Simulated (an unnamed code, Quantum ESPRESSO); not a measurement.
# Rb2Te (Fm-3m): Raman and infrared activity, part 3 of 3

Which lines does Rb2Te (Fm-3m) show in Raman and infrared spectra?

Quantum ESPRESSO 8.0 development, patched; DFT LDA, scalar-relativistic, plane waves, PseudoDojo norm-conserving pseudopotentials.

So far, highest optical zone-centre mode (no LO-TO term) (cm⁻¹): step 6 (modes with the sum rule) 91.0; step 7 (without ASR) 91.0.

## (10) A second program

The same cell goes through another code at the same cutoff. The files are of one family, but the unnamed code's library holds files of its own making for some heavy elements, so those for Te may differ. Its k mesh is centred on Γ.

This step: DFT LDA, scalar-relativistic, plane waves, norm-conserving pseudopotentials of its library (PseudoDojo's, some remade) (unnamed code).

File input.yaml:

```yaml
crystal:
  lattice:
    - [-4.131202426, 0.0, 4.131202426]
    - [0.0, 4.131202426, 4.131202426]
    - [-4.131202426, 4.131202426, 0.0]
  atoms:
    - { symbol: Rb, position: [0.75, 0.75, 0.75] }
    - { symbol: Rb, position: [0.25, 0.25, 0.25] }
    - { symbol: Te, position: [0.0, 0.0, 0.0] }
kpoints:
  mp_grid: { grid: [6, 6, 6] }
hamiltonian:
  xc: lda
  pseudopotentials: { kind: nc, accuracy: standard }
scf:
  occupations: { method: fixed }
output:
  eigenvalues: true
basis:
  ecutwfc: 925.187
phonons:
  method: dfpt
  dielectric: true
  rigid_motions: translations
  raman: true
```

Started as:

```sh
$ dft run input.yaml --threads 8 --pin off --max-ram 16384MiB --backend cpu --events-out ev --progress --plain --runs-dir out
```

What it wrote:

```text
Warning: basis.ecutwfc = 925.187 eV is below the records' recommended 1120 eV, and the density's cutoff is lower with it unless basis.ecutrho_ratio is high enough to keep the records' density cutoff: compare with a run at a higher cutoff
Engine: dft, aarch64-unknown-linux-gnu
Pseudopotentials: kind: nc
Pseudopotential: Rb, nc, valence charge 9, recommended cutoff 571.439111 eV (normal), Rb.nc.paw (PseudoDojo's, or run here from an input of PseudoDojo's; its table is named by hamiltonian.pseudopotentials.accuracy)
Pseudopotential: Te, nc, valence charge 16, recommended cutoff 1120 eV (normal), Te.nc.paw (PseudoDojo's, or run here from an input of PseudoDojo's; its table is named by hamiltonian.pseudopotentials.accuracy)
Functional definition: SPW92
  exchange = slater_x
  correlation = pw_c
Crystal: 3 atoms, lattice volume = 141.013 Å³
Basis set: ecut = 925.187 eV, 9089 PW (Γ), exchange–correlation on 120×120×120 points (8 copies of the dense FFT grid, shifted against one another)
Bands: 21, of which v1, the nominal top of the filled ones, is band 17 counted from 1 (16 counted from 0)
Symmetry: 48 space group operations
k-points: 46 of 216 (irreducible under 4 space group operations, time reversal used)
Non-local potential: Rb, projectors of the file, l = 0: 2, l = 1: 2, l = 2: 2
Non-local potential: Te, projectors of the file, l = 0: 3, l = 1: 2, l = 2: 2, l = 3: 2
Initial density: superposition of atomic densities (chi_scale 0.1, normalization cell, long waves kept (reshape's long-wave potential 0.00 eV rms))
Initial wavefunctions: pseudopotential atomic-orbital guess
Functional: x = slater, c = lda
SCF iter   1: F=—  HF=-4324.399281 eV  |F-HF|=—  |Δ(HF+E_count)|=         —  Δρ=2.97e-2  dr2=1.97e0  ethr=3.10e-3  ⟨swp⟩=5.8  Hψ=4173  notcnv=0  defer=57
preconditioner: auto → Resta (q_TF=auto, 2.152 Å⁻¹)  ε∞=2.4  [insulator: Δε(μ)=1.407 eV  Ē_g=11.710 eV  n_scr=26 (ndim 8)  ℏωp=14.0 eV  f_vac=0.021  ε∞_Penn≈2.4]
SCF iter   2: F=—  HF=-4323.658318 eV  |F-HF|=—  |Δ(HF+E_count)|=   7.41e-1  Δρ=1.08e-2  dr2=2.52e-1  ethr=3.10e-3  ⟨swp⟩=3.8  Hψ=2568  notcnv=0  defer=74
SCF iter   3: F=—  HF=-4323.576977 eV  |F-HF|=—  |Δ(HF+E_count)|=   8.13e-2  Δρ=3.33e-3  dr2=3.46e-2  ethr=7.41e-4  ⟨swp⟩=3.4  Hψ=1880  notcnv=0  defer=85
SCF iter   4: F=—  HF=-4323.575080 eV  |F-HF|=—  |Δ(HF+E_count)|=   1.90e-3  Δρ=5.93e-4  dr2=1.11e-3  ethr=1.02e-4  ⟨swp⟩=2.0  Hψ=1126  notcnv=0  defer=87
SCF iter   5: F=—  HF=-4323.575881 eV  |F-HF|=—  |Δ(HF+E_count)|=   8.01e-4  Δρ=1.81e-4  dr2=5.39e-5  ethr=3.26e-6  ⟨swp⟩=3.5  Hψ=1872  notcnv=0  defer=87
SCF iter   6: F=—  HF=-4323.575954 eV  |F-HF|=—  |Δ(HF+E_count)|=   7.32e-5  Δρ=2.77e-5  dr2=1.22e-6  ethr=1.59e-7  ⟨swp⟩=2.0  Hψ=1788  notcnv=0  defer=85
SCF iter   7: F=—  HF=-4323.576109 eV  |F-HF|=—  |Δ(HF+E_count)|=   1.54e-4  Δρ=5.34e-6  dr2=3.56e-8  ethr=3.59e-9  ⟨swp⟩=2.0  Hψ=1436  notcnv=0  defer=82
SCF iter   8: F=—  HF=-4323.576109 eV  |F-HF|=—  |Δ(HF+E_count)|=   8.00e-8  Δρ=6.73e-7  dr2=3.59e-10  ethr=1.05e-10  ⟨swp⟩=3.1  Hψ=1916  notcnv=0  defer=82
SCF iter   9: F=-4323.576109 eV  HF=-4323.576109 eV  |F-HF|=1.09e-11  |Δ(HF+E_count)|=  9.77e-10  Δρ=8.61e-8  dr2=1.08e-11  ethr=1.00e-12  ⟨swp⟩=14.1  Hψ=7882  notcnv=0
SCF 1 converged in 9 iterations: F = -4323.576109 eV  dr2 = 1.08e-11
NSCF: frozen V_eff on 3 k-points
DFPT response loops at Γ: preconditioner auto → none (the input reference at scf.mixing.eps_inf says where Resta's filter doesn't serve); β = 0.50; Broyden in place of MSR1
── the response to a field inside a basis, on 6×6×6 k-points: an SCF that follows is theirs, and a resumed run solves both again ──
Bands: 18, of which v1, the nominal top of the filled ones, is band 17 counted from 1 (16 counted from 0)
k-points: 28
Initial density: handed on by an earlier stage of this run
Initial wavefunctions: pseudopotential atomic-orbital guess (no wavefunctions were taken with the density)
Eigensolver: Dense (28 Hₖ)
SCF iter   1: F=—  HF=-4323.570388 eV  |F-HF|=—  |Δ(HF+E_count)|=         —  Δρ=1.05e-4  dr2=4.83e-6  ethr=1.00e-1
preconditioner: auto → Resta (q_TF=auto, 2.152 Å⁻¹)  ε∞=2.8  [insulator: Δε(μ)=1.895 eV  Ē_g=10.355 eV  n_scr=26 (ndim 8)  ℏωp=14.0 eV  f_vac=0.158  ε∞_Penn≈2.8]
SCF iter   2: F=—  HF=-4323.570386 eV  |F-HF|=—  |Δ(HF+E_count)|=   1.46e-6  Δρ=4.77e-5  dr2=7.87e-7  ethr=1.42e-8
SCF iter   3: F=—  HF=-4323.570386 eV  |F-HF|=—  |Δ(HF+E_count)|=   9.82e-8  Δρ=7.26e-6  dr2=9.51e-9  ethr=2.32e-9
SCF iter   4: F=—  HF=-4323.570386 eV  |F-HF|=—  |Δ(HF+E_count)|=   5.76e-9  Δρ=7.55e-7  dr2=3.79e-10  ethr=2.80e-11
SCF iter   5: F=-4323.570386 eV  HF=-4323.570386 eV  |F-HF|=1.46e-11  |Δ(HF+E_count)|=  1.14e-10  Δρ=1.36e-7  dr2=2.20e-11  ethr=1.12e-12
SCF 1 converged in 5 iterations: F = -4323.570386 eV  dr2 = 2.20e-11
DFPT response loops at Γ: mixed as the last ones told, above
DFPT response loops at Γ: mixed as the last ones told, above
SCF converged after 9 iterations
Free energy (F): -4323.576109 eV
Harris-Foulkes:  -4323.576109 eV  (|F-HF|=1.09e-11)
Internal energy: -4323.576109 eV  (E = F + TS)
E sigma→0 (E₀):  -4323.576109 eV
Fermi energy:    3.347962 eV
--- Per-component energies (eV) ---
  E_band       = -477.262458
  E_kinetic    = 1939.987042
  E_local      = -3419.995520  (includes V_loc(G=0)·N_el)
  E_nonlocal   = -849.099015
  E_hartree    = 1273.618138
  E_xc         = -1041.737207
  E_vxc        = -695.391089  (∫ρ·V_xc dr)
  E_ewald      = -2226.349547
  E_smearing   = -0.000000  (= −TS)
  E_closure    = -0.000000  (closes the sum)
  Σ components = -4323.576109   (vs F -4323.576109, Δ=0.00e0)
--- Band table (eV; the first three rows and the last of 46) ---
  k-point 0: bands = [... 13 lower, -5.4045, 3.0292, 3.0292, 3.0292, 5.1565, 7.5653, 7.5653, 9.8457]
  k-point 1: bands = [... 13 lower, -5.3111, 2.8512, 3.0743, 3.0743, 5.7136, 7.6278, 7.6278, 9.1621]
  k-point 2: bands = [... 13 lower, -5.1518, 2.6821, 3.1672, 3.1672, 6.6520, 7.8250, 7.8250, 8.1784]
  k-point 45: bands = [... 13 lower, -5.0306, 2.4094, 3.3480, 3.3480, 6.1546, 7.2395, 8.5869, 9.2288]
--- Phonons (Γ-DFPT): 2 representative perturbations + reference, on 46 of 216 k-points (Σ response iterations 7) ---
  k mesh reduced under 4 symmetry operations, with k and −k counted as one. Each operation leaves every solved perturbation unchanged. A smaller set is not considered because the run solves the response to a homogeneous field
  ASR residual: 1.692e-4 → 0.000e0 eV/Å²; symmetrization residual: 3.102e-5 eV/Å²
  ASR residual per site (eV/Å²): 6.92e-5 6.92e-5 1.69e-4
  Γ frequencies (cm⁻¹): 0.00 0.00 0.00 76.01 76.01 76.01 90.91 90.91 90.91
  ε∞ (high-frequency dielectric tensor):
        3.622247     0.000000    -0.000000
        0.000000     3.622247    -0.000000
       -0.000000    -0.000000     3.622247
  ε⁰ (static dielectric tensor: ions relaxed, cell fixed):
        5.677673    -0.000000    -0.000000
       -0.000000     5.677673     0.000000
       -0.000000     0.000000     5.677673
  ε⁰ − ε∞ (ionic part):
        2.055426    -0.000000    -0.000000
       -0.000000     2.055426     0.000000
       -0.000000     0.000000     2.055426
  softest optical mode at Γ: 76.01 cm⁻¹; the repairs (sum rule, projections) moved no ω² at Γ by more than (1.12 cm⁻¹)²
  Born effective charges Z* (e; rows j = field, columns β = displacement):
    site 0:
         0.94298   -0.00000    0.00000
        -0.00000    0.94298   -0.00000
        -0.00000   -0.00000    0.94298
    site 1:
         0.94298   -0.00000    0.00000
        -0.00000    0.94298   -0.00000
        -0.00000   -0.00000    0.94298
    site 2:
        -1.88595    0.00000   -0.00000
         0.00000   -1.88595    0.00000
         0.00000    0.00000   -1.88595
  Z* charge neutrality: 4.581e-4 e pre-enforcement
  solved inside a basis spanned on kpoints, on 6×6×6 k-points transformed towards the longest dipole: ε∞ is read to err by 8.9e-3, Z* by 1.7e-2 e (field_mesh: kpoints solves on kpoints); Z* is corrected for what the basis lacks
  Raman tensors (in the event stream and the table raman_tensors.tsv): an entry may err by 1.4e-2 Å², one of the second-order susceptibility by 2.9e-19 pm/V (basis, points and sum rule); their sum over the sites missed zero by 6.661e-16 Å² ahead of its enforcement
  optical modes at Γ without the LO–TO term, one row a degenerate level:
      ω (cm⁻¹)  modes    IR ((D/Å)²/amu)  static Raman (Å⁴/amu)  depolarisation
         76.01      3             0.0000                 2.9881           0.750
         90.91      3             3.3694                 0.0000               —
  optical modes at Γ + LO–TO along q̂ = [1.0000, 0.0000, 0.0000]:
      ω (cm⁻¹)  modes    IR ((D/Å)²/amu)  static Raman (Å⁴/amu)  depolarisation
         76.01      3             0.0000                 2.9881           0.750
         90.91      2             2.2463                 0.0000               —
        113.82      1             1.1231                 0.0000               —
  optical modes at Γ + LO–TO along q̂ = [0.0000, 1.0000, 0.0000]:
      ω (cm⁻¹)  modes    IR ((D/Å)²/amu)  static Raman (Å⁴/amu)  depolarisation
         76.01      3             0.0000                 2.9881           0.750
         90.91      2             2.2463                 0.0000               —
        113.82      1             1.1231                 0.0000               —
  optical modes at Γ + LO–TO along q̂ = [0.0000, 0.0000, 1.0000]:
      ω (cm⁻¹)  modes    IR ((D/Å)²/amu)  static Raman (Å⁴/amu)  depolarisation
         76.01      3             0.0000                 2.9881           0.750
         90.91      2             2.2463                 0.0000               —
        113.82      1             1.1231                 0.0000               —
```

The job ended after 2.7 min (8 threads of Arm Neoverse V1, shared host; peak memory 3.9 GiB; 20 min of CPU time).

Read from the output:

| Quantity | Value |
| --- | --- |
| gap on the k-mesh | 1.809 eV |
| sum-rule residual before enforcement | 1.69e-4 eV/Å² |
| miss of the charge sum rule | 4.58e-4 e |
| estimated error of the dielectric tensor | 0.008906 |
| estimated error of the Born charges | 0.01737 e |
| highest optical zone-centre mode (no LO-TO term) | 90.91 cm⁻¹ |
| lowest optical zone-centre mode | 76.01 cm⁻¹ |
| mean high-frequency dielectric constant | 3.622 |
| mean static dielectric constant | 5.678 |

Transverse modes. Infrared lines, with heights relative to the strongest:

| position (cm⁻¹) | label | IR intensity ((D/Å)²/amu), degenerate modes summed, relative |
| --- | --- | --- |
| 76 | T2g | 0.0 |
| 91 | T1u | 100 |

Activity x (w_L - w)^4 (n + 1)/w, 532 nm, 300 K. Raman lines, with heights relative to the strongest:

| position (cm⁻¹) | label | Stokes intensity, strongest 100 |
| --- | --- | --- |
| 76 | T2g | 100 |
| 91 | T1u | 0.0 |

## (11) The two compared: QE PseudoDojo and the unnamed code, library NC

Worked out from the results:

```
root-mean-square difference : 0.05 cm⁻¹
largest difference          : 0.05 cm⁻¹
```

Frequencies side by side, by row:

| q (reciprocal lattice) | mode | QE PseudoDojo (cm⁻¹) | unnamed code, library NC (cm⁻¹) |
| --- | --- | --- | --- |
| 0 0 0 | 1 | 0 | 0 |
| 0 0 0 | 2 | 0 | 0 |
| 0 0 0 | 3 | 0 | 0 |
| 0 0 0 | 4 | 76.05 | 76.01 |
| 0 0 0 | 5 | 76.05 | 76.01 |
| 0 0 0 | 6 | 76.05 | 76.01 |
| 0 0 0 | 7 | 90.96 | 90.91 |
| 0 0 0 | 8 | 90.96 | 90.91 |
| 0 0 0 | 9 | 90.96 | 90.91 |

The two runs side by side. Further quantities:

| quantity | QE PseudoDojo | unnamed code, library NC |
| --- | --- | --- |
| mean ε∞ | 3.624 | 3.622 |
| largest Born charge in size (e; the first before, the second after the charge sum rule) | 1.886 | 1.886 |
| summed IR intensity ((D/Å)²/amu) | 3.369 | 3.369 |
| summed Raman activity (Å⁴/amu) | 2.99 | 2.99 |

At the zone centre the largest difference (acoustic modes at Γ apart) is 0.05 % of the highest mode.

## (12) Results

```
space group after relaxation                                           : Fm-3m
volume per atom                                                        : 47.0 Å³
gap on the k-mesh                                                      : 1.81 eV
highest optical zone-centre mode (no LO-TO term)                       : 91.0 cm⁻¹
lowest optical zone-centre mode                                        : 76.0 cm⁻¹
highest mode moved by the LO-TO term                                   : 113.8 cm⁻¹
mean high-frequency dielectric constant                                : 3.62
largest Born charge in size (third of the trace)                       : 1.89 e
mean static dielectric constant                                        : 5.68
imaginary optical modes at the zone centre (no q mesh in this session) : none
largest difference from the unnamed code, library NC                             : 0.05 cm⁻¹
```

What this shows: The largest Raman activity of Rb2Te (Fm-3m) lies at 76 cm⁻¹ and the strongest infrared line at 91 cm⁻¹ (transverse modes). At the LDA level the optical modes of Rb2Te (Fm-3m) at the zone centre (no LO-TO term) run from 76 to 91 cm⁻¹. Along the directions run, the highest mode that the macroscopic field moves lies at 114 cm⁻¹. Lattice motion raises the mean dielectric constant from 3.624 to 5.677. The Raman intensities rest on static tensors of the transverse modes; green light lies near or above this gap, where resonance changes them. The Born charge of Rb is 0.9427 e against a formal charge of +1, close to the ionic value. Of the 6 optical modes, 3 are Raman active alone and 3 are infrared active alone; inversion symmetry keeps the two sets apart. QE PseudoDojo and the unnamed code, library NC agree to 0.05 cm⁻¹ (0.05 % of the highest mode compared) on all solved modes but the acoustic ones at Γ, without the LO-TO term. These are harmonic frequencies at zero temperature: anharmonic shifts and linewidths and thermal expansion are left out. Spin-orbit coupling is left out, which can matter for the heavy elements here. The relaxation ran at 68 Ry, under the 82 Ry recommended for these files; the stress of so short a basis can leave the cell about one per cent too small. The unnamed code warns that the cutoff lies 17 % under the one recommended for these files; agreement at one cutoff is not convergence. The total energies of the two programs lie far apart, so at least one potential file in the unnamed code's library differs from the published one read by the first program. The build is a development version in which the Raman tensors of release 7.5 are mended; dynmat.x leaves out the electro-optic term of LO lines. The structure comes from a database and need not be the phase that is stable at ambient conditions.

[Host names and launcher messages were left out of these logs when they were recorded.]

[Logs are printed without paths, hosts, clocks, repeated set-up lines and the standing remarks that a program may print on its own settings, such as how far it seeks lower states.]

[Hosts, paths, dates, database ids (printed as entryN), source tags and the programs' standing remarks are cut or masked in the printed files.]
